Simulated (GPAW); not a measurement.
Dielectric function and optical constants of CsPbCl3. The structure is cubic, space group Pm-3m (No. 221). The conventional cell has a = 5.605 Å, b = 5.605 Å, c = 5.605 Å, α = 90.00°, β = 90.00°, γ = 90.00°. Nearest to Pb lie 6 Cl at 2.80 Å. Cs has 12 Cl at 3.96 Å nearest. Nearest to Cl lie 2 Pb at 2.80 Å and 4 Cs at 3.96 Å. Farther neighbours and most contacts between anions are not listed. The calculation used DFT, RPBE, plane-wave PAW (GPAW data sets), scalar-relativistic, RPA, optical limit (and 2 further levels or steps) in GPAW 26.7.0, with response mesh 6×6×6, line width 0.1 eV, local field cutoff 50 eV, cutoff 400 eV, RPA kernel in one of its runs. The electronic dielectric constant ε∞, mean over x, y and z (by symmetry where fewer were run) (RPA) is 3.74. The main peak of Im epsilon, first axis is 3.71 eV. It took 3 runs, 3.6 min in all on 1 thread of Arm Neoverse V2, shared host (the runs of this entry). At this level (RPBE, RPA) CsPbCl3 has ε∞ = 3.74 and n = 1.96 at 1550 nm, and Im ε peaks at 3.7 eV. On the mesh the gap is 1.99 eV and the least direct gap 1.99 eV. Excitons and phonon-assisted transitions are missing; RPBE gaps are as a rule too small, which pulls the onset down and ε∞ up, while the missing spin-orbit coupling works the other way with such heavy atoms. Distinct maxima of Im ε, read by a parabola through the highest points, lie at 3.13 eV (3.9), 3.71 eV (4.4), 4.52 eV (3.4) and 5.83 eV (3.2).

[Hosts, paths, dates, database ids (printed as entryN), source tags and the programs' standing remarks are cut or masked in the printed files.]
